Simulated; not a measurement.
# Which way do the moments of EuFe2As2 point?

Spin–orbit coupling ties the moments of EuFe2As2 to the lattice. Along which direction, and how strongly?

Program: an electronic-structure code. Level of theory: LDA with U = 6 eV on Eu f; plane-wave spin-polarised DFT, collinear, default PAW files, self-consistent single point. Results are calculated unless marked as measured.

## (1) The starting structure

The structure is tetragonal, space group I4/mmm (No. 139). The conventional cell has a = 3.906 Å, b = 3.906 Å, c = 12.125 Å, α = 90.00°, β = 90.00°, γ = 90.00°. Nearest to Eu lie 8 As at 3.23 Å and 8 Fe at 3.61 Å. Fe has 4 As at 2.38 Å and 4 Fe at 2.76 Å and 4 Eu at 3.61 Å nearest. Nearest to As lie 4 Fe at 2.38 Å and 4 Eu at 3.23 Å. Farther neighbours are not listed.

This is not the lowest state: the start «ferri ++−» had converged 2.7 meV an atom lower before its run was cut in a later stage, so the results are those of an excited state.

## (2) Self-consistent state

The anisotropy is taken about the ferromagnetic state from the start «ferro +++», the lowest with moments of 1 typed order that finished (3 did not); other orders were not tried. Wavevectors q are in fractions of the reciprocal vectors of the smallest cell of the crystal, not of the conventional one.

The input, input.yaml:

```yaml
crystal:
  lattice:
    - [-1.9531, 1.9531, 6.06235]
    - [1.9531, -1.9531, 6.06235]
    - [1.9531, 1.9531, -6.06235]
  atoms:
    - { symbol: Eu, position: [0.0, 0.0, 0.0], spin: 7.0 }
    - { symbol: Fe, position: [0.25, 0.75, 0.5], spin: 2.8 }
    - { symbol: Fe, position: [0.75, 0.25, 0.5], spin: 2.8 }
    - { symbol: As, position: [0.3625, 0.3625, 0.0] }
    - { symbol: As, position: [0.6375, 0.6375, 0.0] }
magnetization:
  spin_polarized: true
kpoints:
  mp_grid: { grid: [16, 16, 16] }
hamiltonian:
  xc: lda
  hubbard:
    sites: [{ species: Eu, l: f, u_eff: 6.0 }]
    projectors: ortho-atomic
scf:
  occupations: { method: fermi_dirac, width: 0.05 }
checkpoint:
  write: ground.run
  compress: false
  write_wavefunctions: false
  write_every: 100000
```

Launch:

```bash
dft run input.yaml --threads 4 --pin off --max-ram 8192MiB --backend cpu --events-out ev --progress --plain --runs-dir out
```

Numbers of over 12 decimals in the logs are rounded to 6 here.

The program printed:

```text
basis.fft_grid_basis auto: the FFT boxes are laid along the combinations [[1, 0, 1], [0, 1, 1], [0, 0, 1]] of the cell's own vectors, 3.906, 3.906 and 6.662 Å long. The dense box has 27×27×45 points. Along the cell's own vectors, as sized, it would have 45×45×45, 2.78 times as many. Of the 16 symmetry operations that the crystal satisfies within crystal.symmetry.tolerance (time reversal apart; of a slab, those that k [...]
Engine: dft, x86_64-unknown-linux-gnu
Pseudopotentials: kind: paw
Pseudopotential: Eu, paw, valence charge 17, recommended cutoff 420 eV (normal), Eu.paw
Pseudopotential: Fe, paw, valence charge 16, recommended cutoff 420 eV (normal), Fe.paw
Pseudopotential: As, paw, valence charge 15, recommended cutoff 420 eV (normal), As.paw
Functional definition: SPW92
  exchange = slater_x
  correlation = pw_c
Crystal: 5 atoms, lattice volume = 92.502 Å³
Basis set: ecut = 420 eV, 1849 PW (Γ), FFT grids on a1+a3, a2+a3, a3
Bands: 55, of which v1, the nominal top of the filled ones, is band 40 counted from 1 (39 counted from 0)
Symmetry: 16 space group operations
Space group: I4/mmm (ITA 139), of the structure as read, at distance tolerance 4.5e-5 Å
Magnetic group: BNS 139.531 (UNI 1191), of the structure as read, at distance tolerance 4.5e-5 Å
k-points: 349 of 4096
Non-local potential: Eu, projectors of the file, l = 0: 3, l = 1: 2, l = 2: 2, l = 3: 3
Non-local potential: Fe, projectors of the file, l = 0: 3, l = 1: 2, l = 2: 3, l = 3: 1
Non-local potential: As, projectors of the file, l = 0: 2, l = 1: 2, l = 2: 3, l = 3: 1
PAW form: soft (Blöchl's): semilocal exchange-correlation on the pseudo side does not see the compensation charge
PAW frozen core: Eu, regenerated for the run's functional, and the local potential with it (the file was generated under x = pbe(κ = 0.804, μ = 0.219515), c = pbe(β = 0.066725))
PAW frozen core: Fe, regenerated for the run's functional, and the local potential with it (the file was generated under x = pbe(κ = 0.804, μ = 0.219515), c = pbe(β = 0.066725))
PAW frozen core: As, regenerated for the run's functional, and the local potential with it (the file was generated under x = pbe(κ = 0.804, μ = 0.219515), c = pbe(β = 0.066725))
PAW one-centre angular grid: Eu, 590 points (default); XC on 64 Gauss nodes
PAW one-centre angular grid: Fe, 590 points (default); XC on 64 Gauss nodes
PAW one-centre angular grid: As, 590 points (default); XC on 64 Gauss nodes
Initial density: superposition of atomic densities (chi_scale 0.1, normalization cell)
Starting moments: Σ|m| = 5.6 μB on 2 of 5 sites
Initial wavefunctions: pseudopotential atomic-orbital guess
Functional: x = slater, c = lda
SCF iter   1: F=—  HF=-26954.478314 eV  |F-HF|=—  |Δ(HF+E_count)|=         —  Δρ=8.51e-2 (↑5.54e-2 ↓8.51e-2)  dr2=1.17e1  dr2_m=2.78e0  M=10.212 μB ∫|m|=10.609 μB  β_m=0.30  ethr=3.10e-3  ⟨swp⟩=5.9  Hψ=131508  notcnv=0  defer=106
preconditioner: auto → Kerker (q_TF=auto, 2.657 Å⁻¹)  [metal: Δε(μ)=0.002 eV  Ē_g=10.614 eV  σ=0.050 eV  W_gap=0.01  n_scr=32 (ndim 8)  ℏωp=24.7 eV  f_vac=0.000  D(μ)=6.29/eV (n_scr^D=62)]
spin=Collinear: Kerker preconditioning applied to the charge; magnetization (m = ρ↑ − ρ↓) channel mixes plain (no charge-response kernel on spin).
SCF iter   2: F=—  HF=-26954.526499 eV  |F-HF|=—  |Δ(HF+E_count)|=   4.82e-2  Δρ=5.04e-2 (↑5.04e-2 ↓2.46e-2)  dr2=1.89e0  dr2_m=7.66e-1  M=10.755 μB ∫|m|=11.055 μB  β_m=0.34  ethr=3.10e-3  ⟨swp⟩=3.0  Hψ=74083  notcnv=0
SCF iter   3: F=—  HF=-26954.889676 eV  |F-HF|=—  |Δ(HF+E_count)|=   3.63e-1  Δρ=3.48e-2 (↑2.79e-2 ↓3.48e-2)  dr2=1.99e0  dr2_m=6.80e-1  M=10.332 μB ∫|m|=10.723 μB  β_m=0.44  ethr=2.39e-3  ⟨swp⟩=2.7  Hψ=62815  notcnv=0  defer=1
[...]
Initial density: handed on by an earlier stage of this run
Starting moments: Σ|m| = 5.6 μB on 2 of 5 sites; this step starts from the density that it was given
[...]
iteration 1: the SCF starts in the orbital order of the open f shells that the search before it chose, by its bands or by converging an SCF in each of two, with that order's moments; no other order was found more than 0.2 meV higher (one found slightly lower counts as degenerate)
preconditioner: auto → Kerker (q_TF=auto, 2.657 Å⁻¹)  [metal: Δε(μ)=0.000 eV  Ē_g=10.196 eV  σ=0.050 eV  W_gap=0.00  n_scr=32 (ndim 8)  ℏωp=24.7 eV  f_vac=0.000  D(μ)=5.04/eV (n_scr^D=50)]
spin=Collinear: Kerker preconditioning applied to the charge; magnetization (m = ρ↑ − ρ↓) channel mixes plain (no charge-response kernel on spin).
[...]
SCF iter  14: F=—  HF=-26955.417680 eV  |F-HF|=—  |Δ(HF+E_count)|=   9.96e-3  Δρ=1.93e-3 (↑1.50e-3 ↓1.93e-3)  dr2=3.01e-4  dr2_m=2.45e-3  M=6.032 μB ∫|m|=8.316 μB  β_m=0.11  ethr=1.62e-6  ⟨swp⟩=2.7  Hψ=78139  notcnv=0  defer=2266
SCF iter  15: F=—  HF=-26955.418031 eV  |F-HF|=—  |Δ(HF+E_count)|=   3.51e-4  Δρ=1.58e-3 (↑1.49e-3 ↓1.58e-3)  dr2=1.80e-4  dr2_m=1.97e-3  M=6.052 μB ∫|m|=8.293 μB  β_m=0.27  ethr=3.81e-7  ⟨swp⟩=1.9  Hψ=47756  notcnv=0  defer=2120
SCF iter  16: F=—  HF=-26955.418976 eV  |F-HF|=—  |Δ(HF+E_count)|=   9.45e-4  Δρ=1.07e-3 (↑7.76e-4 ↓1.07e-3)  dr2=1.71e-4  dr2_m=7.00e-4  M=6.111 μB ∫|m|=8.227 μB  β_m=0.48  ethr=2.27e-7  ⟨swp⟩=2.0  Hψ=64813  notcnv=0  defer=2371
SCF iter  17: F=—  HF=-26955.419900 eV  |F-HF|=—  |Δ(HF+E_count)|=   9.24e-4  Δρ=3.80e-4 (↑7.24e-5 ↓3.80e-4)  dr2=1.89e-4  dr2_m=3.32e-5  M=6.224 μB ∫|m|=8.103 μB  β_m=0.69  ethr=2.17e-7  ⟨swp⟩=2.5  Hψ=66391  notcnv=0  defer=3097
SCF iter  18: F=—  HF=-26955.419950 eV  |F-HF|=—  |Δ(HF+E_count)|=         —  Δρ=1.68e-4 (↑1.55e-4 ↓1.68e-4)  dr2=1.38e-4  dr2_m=2.16e-6  M=6.257 μB ∫|m|=8.067 μB  ethr=2.17e-7  ⟨swp⟩=2.0  Hψ=48450  notcnv=0  defer=3148
Mixer restart at iter 18: flushing history
SCF iter  19: F=—  HF=-26955.426094 eV  |F-HF|=—  |Δ(HF+E_count)|=         —  Δρ=3.48e-5 (↑3.27e-5 ↓3.48e-5)  dr2=4.56e-6  dr2_m=7.72e-9  M=8.053 μB ∫|m|=8.252 μB  β_m=0.69  ethr=4.81e-9  ⟨swp⟩=3.0  Hψ=96489  notcnv=0
SCF iter  20: F=—  HF=-26955.426097 eV  |F-HF|=—  |Δ(HF+E_count)|=   2.31e-6  Δρ=1.23e-4 (↑6.51e-5 ↓1.23e-4)  dr2=3.36e-5  dr2_m=8.28e-7  M=8.051 μB ∫|m|=8.251 μB  β_m=0.44  ethr=4.81e-9  ⟨swp⟩=2.0  Hψ=72019  notcnv=0  recentre
SCF iter  21: F=—  HF=-26955.426094 eV  |F-HF|=—  |Δ(HF+E_count)|=   2.74e-6  Δρ=7.99e-6 (↑6.16e-6 ↓7.99e-6)  dr2=1.15e-8  dr2_m=4.08e-8  M=8.052 μB ∫|m|=8.252 μB  β_m=0.68  ethr=4.81e-9  ⟨swp⟩=2.0  Hψ=64823  notcnv=0
SCF iter  22: F=-26955.426094 eV  HF=-26955.426094 eV  |F-HF|=4.54e-8  |Δ(HF+E_count)|=   1.77e-8  Δρ=1.07e-5 (↑3.49e-6 ↓1.07e-5)  dr2=5.52e-8  dr2_m=4.15e-8  M=8.052 μB ∫|m|=8.252 μB  ethr=1.45e-11  ⟨swp⟩=2.0  Hψ=114256  notcnv=0
SCF 1 converged in 22 iterations: F = -26955.426094 eV  dr2 = 5.52e-8
[...]
SCF converged after 33 iterations (11 of them in the search for the orbital order of the open f shells)
Magnetization: 8.0518 μB (43.5259 up, 35.4741 down)
Absolute magnetization: 8.2484 μB (∫|ρ↑−ρ↓|, with the PAW one-centre terms)
Spin contamination: 0.0223 ħ² per cell (⟨S²⟩ above its minimum at these occupations)
Per-site moments (μB) at R_I (Å): [(6.925678, 1.330821), (0.499200, 0.982683), (0.499200, 0.982683), (-0.034485, 0.982683), (-0.034485, 0.982683)]
Free energy (F): -26955.426094 eV
Harris-Foulkes:  -26955.426094 eV  (|F-HF|=4.54e-8)
Internal energy: -26955.384290 eV  (E = F + TS)
E sigma→0 (E₀):  -26955.405192 eV
Entropy (-TS):   -0.041804 eV (-8.361 meV/atom)
Fermi energy:    13.405039 eV
--- Per-component energies (eV) ---
  E_band       = -922.260852
  E_kinetic    = 1265.426808
  E_local      = -10846.299121  (includes V_loc(G=0)·N_el)
  E_nonlocal   = -396.835842
  E_hartree    = 5060.286939
  E_xc         = -567.759527
  E_vxc        = -664.824238  (∫ρ·V_xc dr)
  E_hubbard    = 0.203447  (on-site DFT+U / exact-exchange correction)
  E_vhub       = -20.453837  (the Hubbard potential's part of the band-sum identity)
  E_paw        = -12313.524769  (= ΣΔE_a)
  E_vpaw       = -379.827681  (= ΣTr[D̂ρ^β])
  E_aug_tail   = 0.001574  (compensation charges beyond the density's cutoff)
  E_ewald      = -9162.972219
  E_core_change = 6.088420  (= ΣΔE_core)
  E_smearing   = -0.041804  (= −TS)
  E_closure    = -0.000000  (closes the sum)
  Σ components = -26955.426094   (vs F -26955.426094, Δ=0.00e0)
Occupation matrices written to <dir>
```

Run time: 3.5 min. Hardware: 4 threads of Intel Xeon Platinum 8488C (Sapphire Rapids), shared host; peak memory 4.1 GiB.

In the SCF lines HF is the Harris–Foulkes energy and dr2 the Hartree energy of the density residual, in eV; the loop may stop once dr2 is under the threshold and the program's other checks hold. Hψ counts applications of the Hamiltonian.

Site moment by atom:

| atom | site moment (μB) |
| --- | --- |
| Eu1 | 6.93 |
| Fe2 | 0.50 |
| Fe3 | 0.50 |
| As4 | -0.03 |
| As5 | -0.03 |

## (3) Anisotropy on a 20×20×20 mesh

Without spin–orbit coupling the computed energy does not depend on the moments' direction. This run adds it in second variation and turns the moments along several directions.

input.yaml, the sections that differ from step 2:

```yaml
crystal:
  lattice:
    - [-1.9531, 1.9531, 6.06235]
    - [1.9531, -1.9531, 6.06235]
    - [1.9531, 1.9531, -6.06235]
  atoms:
    - { symbol: Eu, position: [0.0, 0.0, 0.0], spin: 6.9 }
    - { symbol: Fe, position: [0.25, 0.75, 0.5] }
    - { symbol: Fe, position: [0.75, 0.25, 0.5] }
    - { symbol: As, position: [0.3625, 0.3625, 0.0] }
    - { symbol: As, position: [0.6375, 0.6375, 0.0] }
scf:
  occupations: { method: fermi_dirac, width: 0.05 }
  lower_state_search: "off"
output:
  eigenstates:
    nscf_kmesh: { grid: [20, 20, 20] }
    top_band: c120
    magnetocrystalline_anisotropy: {}
checkpoint:
  read: ground.run
# magnetization, kpoints, hamiltonian: as in step 2
```

The program printed:

```text
Warning: checkpoint.read: spin seed differs: saved …, current …; the loaded state replaces the seed-built initial guess (but the starting_ns of a DFT+U solve that opens without the state's occupation matrices), so the run may converge into the producing seed's basin, or, where the symmetry group that follows from this deck's starting moments and starting_ns does not hold the saved magnetisation, lose that magnetisation at its first build. Where atoms have moved since the state was saved, this difference can also decide whether moments are moved with them. A self-consistent run of this deck without the state starts from its starting moments and, under a DFT+U term, its starting_ns
[...]
Crystal: 5 atoms, lattice volume = 92.502 Å³
Basis set: ecut = 420 eV, 1849 PW (Γ), FFT grids on a1+a3, a2+a3, a3
Bands: 52, of which v1, the nominal top of the filled ones, is band 40 counted from 1 (39 counted from 0)
[... 1 set-up line left out ...]
[...]
k-points: 349 of 4096
[...]
SCF iter   2: F=-26955.426094 eV  HF=-26955.426094 eV  |F-HF|=1.76e-8  |Δ(HF+E_count)|=   1.29e-7  Δρ=7.35e-6 (↑7.35e-6 ↓3.21e-6)  dr2=1.94e-8  dr2_m=2.30e-8  M=8.052 μB ∫|m|=8.252 μB  ethr=7.08e-11  ⟨swp⟩=8.5  Hψ=146017  notcnv=0
SCF 1 converged in 2 iterations: F = -26955.426094 eV  dr2 = 1.94e-8
[...]
NSCF: frozen V_eff on 641 k-points
Magnetocrystalline anisotropy: 0 of 641 k-points coupled
Magnetocrystalline anisotropy: 42 of 641 k-points coupled
[...]
Magnetocrystalline anisotropy: 641 of 641 k-points coupled
WARN: output.eigenstates.magnetocrystalline_anisotropy: its error can be most of it. The directions' energies differ by 1.90e-4 eV, and taking the induced magnetisation to first order in the spin–orbit coupling leaves an estimated error of 2.91e-4 eV. Compare self-consistent runs with magnetization.spin_orbit
SCF converged after 2 iterations
Magnetization: 8.0518 μB (43.5259 up, 35.4741 down)
Absolute magnetization: 8.2484 μB (∫|ρ↑−ρ↓|, with the PAW one-centre terms)
[...]
Per-site moments (μB) at R_I (Å): [(6.925685, 1.330821), (0.499197, 0.982683), (0.499197, 0.982683), (-0.034483, 0.982683), (-0.034483, 0.982683)]
Free energy (F): -26955.426094 eV
[...]
Internal energy: -26955.384289 eV  (E = F + TS)
E sigma→0 (E₀):  -26955.405191 eV
Entropy (-TS):   -0.041805 eV (-8.361 meV/atom)
Fermi energy:    13.405118 eV
[...]
--- Band table (eV; the first three rows and the last of 698) ---
  k-point 0 ↑: bands = [... 36 lower, 11.5672, 11.5672, 12.2637, 12.6734, 13.1692, 13.1692, 13.1730, 13.5389, ... 8 higher]
  k-point 1 ↑: bands = [... 36 lower, 11.5526, 11.5585, 12.2978, 12.6489, 13.0916, 13.1282, 13.1334, 13.5287, ... 8 higher]
  k-point 2 ↑: bands = [... 36 lower, 11.5356, 11.5917, 12.3723, 12.6068, 12.8965, 13.0073, 13.0128, 13.5046, ... 8 higher]
  k-point 348 ↓: bands = [... 36 lower, 13.8124, 14.2777, 14.9770, 15.8858, 15.8858, 16.9055, 18.5923, 18.6347, ... 8 higher]
Occupation matrices written to <dir>
```

Run time: 6.4 min. Hardware: 4 threads; peak memory 5.1 GiB.

This step gave:

```yaml
free_energy: -26955.4261 eV
magnetization: 8.052 μB
symmetry_operations: 16
final_state: ferromagnetic
electrons_in_the_hubbard_shells: 6.954 electrons
kernel_scale: 1.004
goldstone_residual: 0.006039
uniaxial_constants_k1_k2: 0.1750, 0.01295 meV
k1_k2_by_tetrahedra: 0.2305, 0.01049 meV
```

Force theorem, second variation; meV a cell from the first direction. Anisotropy, by row:

| x | y | z | energy (meV) | energy tetrahedra (meV) | beyond first order (meV) | spread (meV) | spread tetrahedra (meV) | on atom Eu1 (meV) | on atom Fe2 (meV) | on atom Fe3 (meV) | on atom As4 (meV) | on atom As5 (meV) |
| --- | --- | --- | --- | --- | --- | --- | --- | --- | --- | --- | --- | --- |
| 0 | 0 | 1 | 0 | 0 | 0.2913 | 0 | 0 | 0 | 0 | 0 | 0 | 0 |
| -0.7071 | 0.7071 | 0 | 0.1864 | 0.2393 | 0.2065 | 0.05747 | 0.2352 | 0.3158 | -0.06788 | -0.06788 | -0.01416 | -0.01416 |
| -1 | 0 | 0 | 0.1895 | 0.2427 | 0.206 | 0.05801 | 0.241 | 0.3212 | -0.06802 | -0.06802 | -0.01459 | -0.01459 |
| -0.5 | 0.5 | 0.7071 | 0.09036 | 0.1175 | 0.1579 | 0.02859 | 0.1198 | 0.1532 | -0.03387 | -0.03387 | -0.006915 | -0.006915 |

Energies count from the first direction. The columns «spread» are the scatter between sub-meshes. A cell here is the cell of the run, with 5 atoms. «Beyond first order» is the run's estimate of what its approximation leaves out. The last columns give the parts found on single atoms, which need not add up to the whole.

The directions spread over 0.190 meV a cell, the easiest of those tried, (0.00, 0.00, 1.00), lying 0° from the conventional c axis. The largest of the run's measures of uncertainty (scatter between sub-meshes where computed, gap between the sums, terms beyond first order) is 0.291 meV.

## (4) Anisotropy on a 28×28×28 mesh

Differences of this size are sensitive to the sampling, so the pass is repeated on another mesh.

input.yaml: that of step 3 with these lines changed.

```diff
@@ -25,3 +25,3 @@
   eigenstates:
-    nscf_kmesh: { grid: [20, 20, 20] }
+    nscf_kmesh: { grid: [28, 28, 28] }
     top_band: c120
```

The program printed:

```text
Warning: checkpoint.read: spin seed differs: saved …, current …; the loaded state replaces the seed-built initial guess (but the starting_ns of a DFT+U solve that opens without the state's occupation matrices), so the run may converge into the producing seed's basin, or, where the symmetry group that follows from this deck's starting moments and starting_ns does not hold the saved magnetisation, lose that magnetisation at its first build. Where atoms have moved since the state was saved, this difference can also decide whether moments are moved with them. A self-consistent run of this deck without the state starts from its starting moments and, under a DFT+U term, its starting_ns
basis.fft_grid_basis auto: the FFT boxes are laid along the combinations [[1, 0, 1], [0, 1, 1], [0, 0, 1]] of the cell's own vectors, 3.906, 3.906 and 6.662 Å long. The dense box has 27×27×45 points. Along the cell's own vectors, as sized, it would have 45×45×45, 2.78 times as many. Of the 16 symmetry operations that the crystal satisfies within crystal.symmetry.tolerance (time reversal apart; of a slab, those that k [...]
[... 8 set-up lines left out ...]
Error: memory limit exceeded: the `pass consumer` phase of `eigenstates` needs 14.79 GiB against the run's memory maximum of 8.00 GiB; largest carriers: PAW projections, building 11.15 GiB, table of eigenstates 2.62 GiB, source scf tables 0.61 GiB, unmodelled-tail allowance 0.36 GiB, projector lines and product scratch 0.02 GiB; wavefunction blocks cannot be spilled: a non-self-consistent pass keeps every wavefunction block in memory
with nothing else changed it takes a maximum of at least 14.79 GiB, with nothing to spare, and 16.27 GiB leaves up to a tenth: --max-ram 16.27GiB where that set the maximum, else more of the term that did, and with no share typed, where 16.27 GiB is over 0.88 of the host's memory or its container's limit, a share of 0.88 or more that holds the maximum too (--max-ram-frac F), where one does; The budget is ten eleventh [...]
`eigenstates` follows the SCF: where the deck gives it k-points, a mesh or a band count of its own, those are what to reduce (not on a resume, whose deck is fixed)
```

Elapsed: 2.2 s, on 4 threads; peak memory 0.41 GiB.

The run ended with an error.

The program's message: “Error: memory limit exceeded: the `pass consumer` phase of `eigenstates` needs 14.79 GiB against the run's memory maximum of 8.00 GiB; largest carriers: PAW projections, building 11.15 GiB, table of e …”

The program's reason: memory limit exceeded: the `pass consumer` phase of `eigenstates` needs 14.79 GiB against the run's memory maximum of 8.00 GiB.

## (5) Results

| Quantity | Value |
| --- | --- |
| spread of the directions' energies | 0.190 meV a cell |
| largest measure of uncertainty | 0.291 meV |

**Reading.** The easy direction is not determined: the directions spread over 0.190 meV a cell, while its error estimate, its scatter between sub-meshes or the gap between its two sums reaches 0.291 meV. One mesh alone gave a result, so convergence is untested.

What this leaves open: The dipole–dipole energy is not included. This is not the lowest state: the start «ferri ++−» had converged 2.7 meV an atom lower before its run was cut in a later stage, so the results are those of an excited state. The cell is a database entry; whether it is the phase that this substance takes at low temperature was not checked, so the results belong to this structure alone. The 4f shell is half filled, so it carries no orbital moment to first order.

[Logs and program files are shortened in this print: banners, set-up blocks, solver, clock and traceback lines can be left out without a mark of their own.]

[Logs are printed without paths, hosts, clocks, repeated set-up lines and the standing remarks that a program may print on its own settings, such as how far it seeks lower states.]

[Hosts, paths, dates, database ids (printed as entryN), source tags and the programs' standing remarks are cut or masked in the printed files.]

[Where a cell is said to come from a database of computed structures, the database is the Materials Project.]
